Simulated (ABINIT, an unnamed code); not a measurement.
## Zr (Zirconium): heat capacity C_V against temperature, fitted and tested on a withheld row

System: Zr (Zirconium), 2 Zr in the cell, space group P6_3/mmc. Cell as run: a = 3.232, b = 3.232, c = 5.179 Å, angles 90.0, 90.0, 120.0°, 2 atoms.

Method: DFT PBE, scalar-relativistic, plane waves, PseudoDojo norm-conserving pseudopotentials (ABINIT 10.8.3). Settings shared by all rows: cutoff 29 Ha, 12×12×6 k-mesh, nonlocal form Legendre, Gaussian occupations, smearing width 0.01 Ha, 3×3×2 q-mesh, DOS mesh 16×16×9. The base run prints -0.46 GPa, mostly the error of a finite basis; the relaxation, with a smoothed and higher cutoff, had brought the cell to rest. These are harmonic frequencies at zero temperature: anharmonic shifts and linewidths and thermal expansion are left out. Electron-phonon sums were run after this but are left out, since no second program bore their λ out within 30 %; a λ that a log prints is not taken as a result. The cutoff lies under the value recommended for these files.

Harmonic thermodynamic functions per atom, summed over the density of states scaled to three modes an atom; melting is ignored.

The table, with one value held back:

```csv
temperature (K),heat capacity C_V (J/mol-atom/K)
0,0.00
50,10.54
100,19.23
200,23.28
300,24.18
400,?
500,24.66
600,24.75
700,24.80
800,24.83
900,24.86
1000,24.87
```

**Question.** Fit the rows given and predict the heat capacity C_V at temperature = 400 K.

**Law.** At high temperature the harmonic heat capacity approaches 3R as C_V = 3R (1 − Θ²/20T² + b/T⁴), a parabola in 1/T², with Θ the second-moment Debye temperature. Only rows above 0.85 × 3R are used. In symbols, C_V = c0 + c1 w + c2 w², w = 10⁴/T², with heat capacity C_V in J/mol-atom/K.

**Fit.** Least squares on 8 rows gives c0 = 24.9423, c1 = -7.0432 and c2 = 1.577.

```csv
temperature (K),w,computed,fit,computed − fit
200,0.25,23.28,23.280,0.000
300,0.11111,24.18,24.179,0.001
500,0.04,24.66,24.663,-0.003
600,0.027778,24.75,24.748,0.002
700,0.020408,24.80,24.799,0.001
800,0.015625,24.83,24.833,-0.003
900,0.012346,24.86,24.856,0.004
1000,0.01,24.87,24.872,-0.002
```

The intercept, 24.94, stands against 3R = 24.94 J/(mol K). From the linear term, Θ = √(−20 × 10⁴ c1 / c0) = 238 K.

**Prediction.** At temperature = 400 K, w = 0.0625, so the law predicts 24.508 J/mol-atom/K. The computed value is 24.51 J/mol-atom/K, within one unit of its last digit of the prediction. The row lies between fitted rows, so this is an interpolation. The miss is of the size of the rounding of the printed values.

Wall times in the study that this comes from, which may hold more runs than are used here (ABINIT, PBE, Zr, 2 atoms, k-mesh 12×12×6, cutoff 29 Ha), on shared hosts:

| run | q-mesh | hardware | wall time |
| --- | --- | --- | --- |
| single point | – | 16 MPI ranks of Arm Neoverse V2 | 8 s |
| phonons by linear response | 3×3×2 | 16 MPI ranks of Arm Neoverse V2 | 12 min |
| phonon density of states | 3×3×2 | 1 thread of Arm Neoverse V2 | 0.58 s |

Each time is that of one step. Some steps read the files of earlier runs, which need not all be listed here.

[Host names and launcher messages were left out of these logs when they were recorded.]

[Logs are printed without paths, hosts, clocks, repeated set-up lines and the standing remarks that a program may print on its own settings, such as how far it seeks lower states.]

[Hosts, paths, dates, database ids (printed as entryN), source tags and the programs' standing remarks are cut or masked in the printed files.]
